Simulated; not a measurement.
# InSe (layers cut from the bulk crystal): band edges against the vacuum level

Aim: where the band edges of InSe (layers cut from the bulk crystal) lie below the vacuum, level by level.

Program: an electronic-structure code. Level of theory: density functionals and G0W0, plane waves, PAW, Coulomb interaction cut off across the vacuum. Results are calculated unless marked as measured.

Most raw output is cut from this account.

### Step 1. The starting structure

The cell holds 4 atoms: 2 Se and 2 In. Its edges and angles: a = 4.028 Å, b = 4.028 Å, c = 34.000 Å, α = 90.0°, β = 90.0°, γ = 120.0°. It derives from InSe. Vacuum lies along c.

The structure was relaxed with PBE-D3(BJ). In the band run's own cell and settings the largest force is 0.07 eV/Å. The runs that relaxed it are not among those shown. The default PAW set here is soft_1. Its files were made with PBE. The Coulomb interaction is cut off across the vacuum.

### Step 2. PBE, 6×6×1 mesh

Levels along a band path, at the cheap level, show where the edges lie and whether the meshes to come will hold them.

This step: DFT, PBE, plane waves, PAW.

input.yaml

```yaml
crystal:
  lattice:
    - [4.0283038166, 0.0, 0.0]
    - [-2.0141519083, 3.4886134394, 0.0]
    - [0.0, 0.0, 34.0]
  atoms:
    - { symbol: Se, position: [0.3333333333, 0.6666666667, 0.4208363843] }
    - { symbol: In, position: [0.6666666667, 0.3333333333, 0.4589065086] }
    - { symbol: In, position: [0.6666666667, 0.3333333333, 0.5410934914] }
    - { symbol: Se, position: [0.3333333333, 0.6666666667, 0.5791636157] }
  periodic: [true, true, false]
kpoints:
  mp_grid: { grid: [6, 6, 1] }
  band_path:
    path:
      - [0, 0, 0]
      - [0.5, 0, 0]
      - [0.3333333333333, 0.3333333333333, 0]
      - [0, 0, 0]
    npoints: 10
hamiltonian:
  xc: pbe
  pseudopotentials: { kind: paw, paw: { folder: "./paw" } }
scf:
  occupations: { method: fermi_dirac, width: 0.02 }
  n_extra_bands: 5
output:
  eigenvalues: true
  forces: true
  stress: true
  write_density: true
  write_potential: true
  elf: true
  volumetric_format: npy
```

Run with:

```
> dft run input.yaml --threads 3 --pin off --max-ram 92160MiB --backend cuda --events-out ev --progress --plain --runs-dir out --devices 1 --max-vram 13GiB
```

The job ended after 25 s (1 × NVIDIA H100 80GB HBM3 (shared by 6 runs) with 3 threads of AMD EPYC 7R13 (Zen 3), shared host; peak memory 1.1 GiB; 5.5 s of CPU time).

Numbers from this step:

* filled bands: 29
* gap: 1.622 eV
* valence top at: k = (0.100, 0.100, 0.000)
* conduction bottom at: Γ
* least direct gap: 1.693 eV
* cell height: 34 Å
* thickness between outer atoms: 5.383 Å
* ionisation potential (top face): 5.987 eV
* electron affinity (top face): 4.366 eV

The gap is indirect, with the least direct gap 0.07 eV higher.

The planar mean of the electrostatic potential energy by height above the sheet's middle:

| height above the sheet's middle (Å) | planar mean of the electrostatic potential energy (eV) |
| --- | --- |
| -6.5 | -5.9e-4 |
| -6.0 | -0.00245 |
| -5.5 | -0.0102 |
| -5.0 | -0.0432 |
| -4.5 | -0.185 |
| -4.0 | -0.808 |
| -3.5 | -3.56 |
| -3.0 | -6.24 |
| -2.5 | -7.79 |
| -2.0 | -11.7 |
| -1.5 | -12.1 |
| -1.0 | -10.3 |
| -0.5 | -5.11 |
| 0.0 | -2.91 |
| 0.5 | -5.11 |
| 1.0 | -10.3 |
| 1.5 | -12.1 |
| 2.0 | -11.7 |
| 2.5 | -7.79 |
| 3.0 | -6.24 |
| 3.5 | -3.56 |
| 4.0 | -0.808 |
| 4.5 | -0.185 |
| 5.0 | -0.0432 |
| 5.5 | -0.0102 |
| 6.0 | -0.00245 |
| 6.5 | -5.9e-4 |

### Step 3. r2SCAN, 6×6×1 mesh

The meta-GGA depends on the orbitals through the kinetic-energy density, which usually opens the gap somewhat.

This step: DFT, r2SCAN, plane waves, PAW.

input.yaml, the sections that differ from step 2:

```yaml
kpoints:
  mp_grid: { grid: [6, 6, 1] }
  band_path:
    path:
      - [0.0, 0.0, 0.0]
      - [0.5, 0.0, 0.0]
      - [0.3333333333, 0.3333333333, 0.0]
      - [0.1, 0.1, 0.0]
    npoints: 1
hamiltonian:
  xc: r2scan
  pseudopotentials: { kind: paw, paw: { folder: "./paw" } }
scf:
  occupations: { method: fixed }
  n_extra_bands: 5
# crystal, output: as in step 2
```

It took 18 s on 1 × NVIDIA H100 80GB HBM3 (shared by 6 runs) with 3 threads; peak memory 1.6 GiB.

This step gave:

* gap: 2.048 eV
* valence top at: k = (0.100, 0.100, 0.000)
* conduction bottom at: Γ
* least direct gap: 2.103 eV
* cell height: 34 Å
* thickness between outer atoms: 5.383 Å
* ionisation potential (top face): 6.292 eV
* electron affinity (top face): 4.244 eV

The gap stands +0.43 eV against PBE.

### Step 4. HSE06, 6×6×1 mesh

HSE06 mixes in a quarter of exact exchange at short range. Exchange couples all pairs of k points, which makes a full band path dear, so levels are read on the mesh and at chosen points.

This step: DFT, HSE06, plane waves, PAW.

Edit input.yaml of step 3 so:

```diff
@@ -21,3 +21,3 @@
 hamiltonian:
-  xc: r2scan
+  xc: hse06
   pseudopotentials: { kind: paw, paw: { folder: "./paw" } }
@@ -26,6 +26,5 @@
   n_extra_bands: 5
+  convergence: { dr2_threshold: 1.0e-10 }
 output:
   eigenvalues: true
-  forces: true
-  stress: true
   write_density: true
```

Elapsed: 59 s, on 1 × NVIDIA H100 80GB HBM3 (shared by 6 runs) with 3 threads; peak memory 1.8 GiB.

This step gave:

```
gap                             : 2.402 eV
valence top at                  : k = (0.100, 0.100, 0.000)
conduction bottom at            : Γ
least direct gap                : 2.459 eV
ionisation potential (top face) : 6.538 eV
electron affinity (top face)    : 4.135 eV
```

The gap stands +0.78 eV against PBE.

### Step 5. PBE0, 6×6×1 mesh

PBE0 keeps its quarter of exact exchange at all distances, which suits crystals with ε∞ near 4 best.

This step: DFT, PBE0, plane waves, PAW.

Edit input.yaml of step 4 so:

```diff
@@ -21,3 +21,3 @@
 hamiltonian:
-  xc: hse06
+  xc: pbe0
   pseudopotentials: { kind: paw, paw: { folder: "./paw" } }
@@ -26,3 +26,2 @@
   n_extra_bands: 5
-  convergence: { dr2_threshold: 1.0e-10 }
 output:
```

It took 44 s on 1 × NVIDIA H100 80GB HBM3 (shared by 6 runs) with 3 threads; peak memory 1.7 GiB; 45 s of CPU time.

Numbers from this step:

| Quantity | Value |
| --- | --- |
| gap | 3.054 eV |
| valence top at | k = (0.100, 0.100, 0.000) |
| conduction bottom at | Γ |
| least direct gap | 3.115 eV |
| ionisation potential (top face) | 6.890 eV |
| electron affinity (top face) | 3.836 eV |

The gap stands +1.43 eV against PBE.

### Step 6. G0W0@PBE, 156 bands, 6×6×1 mesh

G0W0 replaces the xc potential by the self-energy, built once from these orbitals. Only a window of levels is corrected, while the sums run over the empty bands that the input names.

This step: G0W0 on PBE, plane waves, PAW.

input.yaml

```yaml
crystal:
  lattice:
    - [4.0283038166, 0.0, 0.0]
    - [-2.0141519083, 3.4886134394, 0.0]
    - [0.0, 0.0, 34.0]
  atoms:
    - { symbol: Se, position: [0.3333333333, 0.6666666667, 0.4208363843] }
    - { symbol: In, position: [0.6666666667, 0.3333333333, 0.4589065086] }
    - { symbol: In, position: [0.6666666667, 0.3333333333, 0.5410934914] }
    - { symbol: Se, position: [0.3333333333, 0.6666666667, 0.5791636157] }
  periodic: [true, true, false]
kpoints:
  mp_grid: { grid: [6, 6, 1] }
hamiltonian:
  xc: pbe
  pseudopotentials: { kind: paw, paw: { folder: "./paw" } }
scf:
  occupations: { method: fixed }
gw:
  n_empty_bands: 127
  ecut_chi: 24.0
  qp_bands: [v2, c2]
  qp_kpoints: band_edges
  screening: { model: contour_deformation }
```

The job ended after 31 s (1 × NVIDIA H100 80GB HBM3 (shared by 6 runs) with 3 threads; peak memory 1.3 GiB; 16 s of CPU time).

This step gave:

```yaml
bands_summed: 156
plane_waves_in_the_screening_matrix: 141
g0w0_gap_on_the_mesh: 2.834 eV
k_of_the_valence_top: 0, 0.1667, 0
k_of_the_conduction_bottom: 0, 0, 0
starting_gap_on_the_mesh: 1.624 eV
least_direct_g0w0_gap_on_the_computed_points: 2.939 eV
```

The gap on the mesh goes from 1.62 eV to 2.83 eV, a correction of +1.21 eV. Between the two edge states, bare exchange in place of the xc potential would open the gap by 5.31 eV, and correlation takes back 4.10 eV.

### Step 7. G0W0@PBE, 389 bands, 6×6×1 mesh

Bands and screening cutoff are moved together, since each hides the error of the other.

Edit input.yaml of step 6 so:

```diff
@@ -19,4 +19,4 @@
 gw:
-  n_empty_bands: 127
-  ecut_chi: 24.0
+  n_empty_bands: 360
+  ecut_chi: 48.0
   qp_bands: [v2, c2]
```

The job ended after 44 s (1 × NVIDIA H100 80GB HBM3 (shared by 6 runs) with 3 threads; peak memory 1.8 GiB).

Numbers from this step:

```
bands summed                                 : 389
plane waves in the screening matrix          : 351
G0W0 gap on the mesh                         : 2.818 eV
k of the valence top                         : 0, 0.1667, 0
k of the conduction bottom                   : 0, 0, 0
starting gap on the mesh                     : 1.624 eV
least direct G0W0 gap on the computed points : 2.898 eV
```

Against the run with 6×6×1 mesh, 127 empty bands, screening to 24 eV, the gap moves by −0.016 eV.

### Step 8. G0W0@PBE, 805 bands, 6×6×1 mesh

Edit input.yaml of step 7 so:

```diff
@@ -18,5 +18,6 @@
   occupations: { method: fixed }
+  convergence: { dr2_threshold: 1.0e-10 }
 gw:
-  n_empty_bands: 360
-  ecut_chi: 48.0
+  n_empty_bands: 776
+  ecut_chi: 80.0
   qp_bands: [v2, c2]
```

Elapsed: 53 s, on 1 × NVIDIA H100 80GB HBM3 (shared by 6 runs) with 3 threads; peak memory 2.9 GiB; 49 s of CPU time.

This step gave:

| Quantity | Value |
| --- | --- |
| bands summed | 805 |
| plane waves in the screening matrix | 727 |
| G0W0 gap on the mesh | 2.831 eV |
| k of the valence top | 0, 0.1667, 0 |
| k of the conduction bottom | 0, 0, 0 |
| starting gap on the mesh | 1.625 eV |
| least direct G0W0 gap on the computed points | 2.899 eV |

Against the run with 6×6×1 mesh, 360 empty bands, screening to 48 eV, the gap moves by +0.013 eV.

### Step 9. G0W0@PBE, 1455 bands, 6×6×1 mesh

Edit input.yaml of step 8 so:

```diff
@@ -18,6 +18,5 @@
   occupations: { method: fixed }
-  convergence: { dr2_threshold: 1.0e-10 }
 gw:
-  n_empty_bands: 776
-  ecut_chi: 80.0
+  n_empty_bands: 1426
+  ecut_chi: 120.0
   qp_bands: [v2, c2]
```

Elapsed: 87 s, on 1 × NVIDIA H100 80GB HBM3 (shared by 6 runs) with 3 threads; peak memory 5.4 GiB; 86 s of CPU time.

Numbers from this step:

| Quantity | Value |
| --- | --- |
| bands summed | 1455 |
| plane waves in the screening matrix | 1489 |
| G0W0 gap on the mesh | 2.820 eV |
| k of the valence top | 0, 0.1667, 0 |
| k of the conduction bottom | 0, 0, 0 |
| starting gap on the mesh | 1.624 eV |
| least direct G0W0 gap on the computed points | 2.882 eV |

Against the run with 6×6×1 mesh, 776 empty bands, screening to 80 eV, the gap moves by −0.012 eV.

### Step 10. Edges on one scale

Energies in eV below the vacuum level of the top face. Times are wall times on 1 × NVIDIA H100 80GB HBM3 (shared by 6 runs) with 3 threads of AMD EPYC 7R13 (Zen 3), shared host, good to a factor of about two.

```
               level   mesh  ionisation potential  electron affinity  difference  time
                 PBE  6×6×1                  5.99               4.37        1.62  25 s
              r2SCAN  6×6×1                  6.29               4.24        2.05  18 s
               HSE06  6×6×1                  6.54               4.14        2.40  59 s
                PBE0  6×6×1                  6.89               3.84        3.05  44 s
 G0W0@PBE, 156 bands  6×6×1                  6.22               3.38        2.83  31 s
 G0W0@PBE, 389 bands  6×6×1                  6.50               3.68        2.82  44 s
 G0W0@PBE, 805 bands  6×6×1                  6.72               3.88        2.83  53 s
G0W0@PBE, 1455 bands  6×6×1                  6.86               4.04        2.82  87 s
```

### Step 11. What came out

| Property | Result |
| --- | --- |
| PBE | IP 5.99 eV, EA 4.37 eV |
| r2SCAN | IP 6.29 eV, EA 4.24 eV |
| HSE06 | IP 6.54 eV, EA 4.14 eV |
| PBE0 | IP 6.89 eV, EA 3.84 eV |
| G0W0@PBE, 1455 bands (short of the band limit) | IP 6.86 eV, EA 4.04 eV |
| estimated G0W0 limit | IP 7.03 eV, EA 4.22 eV |
| known limits | not at the basis limit; coarse mesh for a sheet; no spin-orbit coupling |

From 156 to 1455 bands the ionisation potential grows by +0.64 eV while the gap changes by −0.01 eV. A line in one over the bands estimates limits of 7.03 eV and 4.22 eV; the pair below gives 6.92 eV for the first, so the estimate is still climbing and is likely low. Against PBE, G0W0 at that limit moves the valence edge by −1.04 eV and the conduction edge by +0.14 eV. Absolute G0W0 levels, the valence edge above all, usually converge more slowly with bands than the gap, and all values hold for this one mesh. The mesh in the plane is coarse for a sheet; gap and any exciton binding can still move on denser ones. The many-body steps are scalar-relativistic: spin-orbit coupling is not in them.

[Paths, hosts, dates, memory and timing lines, banners, echoed tables and standing remarks are left out of the program output.]

[Logs are printed without paths, hosts, clocks, repeated set-up lines and the standing remarks that a program may print on its own settings, such as how far it seeks lower states.]

[Runs of the session that timed out or met a known fault of the program may be left out.]

[Cells called generated may have been cut or substituted from an entry of the Crystallography Open Database or the Materials Project.]

[Hosts, paths, dates, database ids (printed as entryN), source tags and the programs' standing remarks are cut or masked in the printed files.]
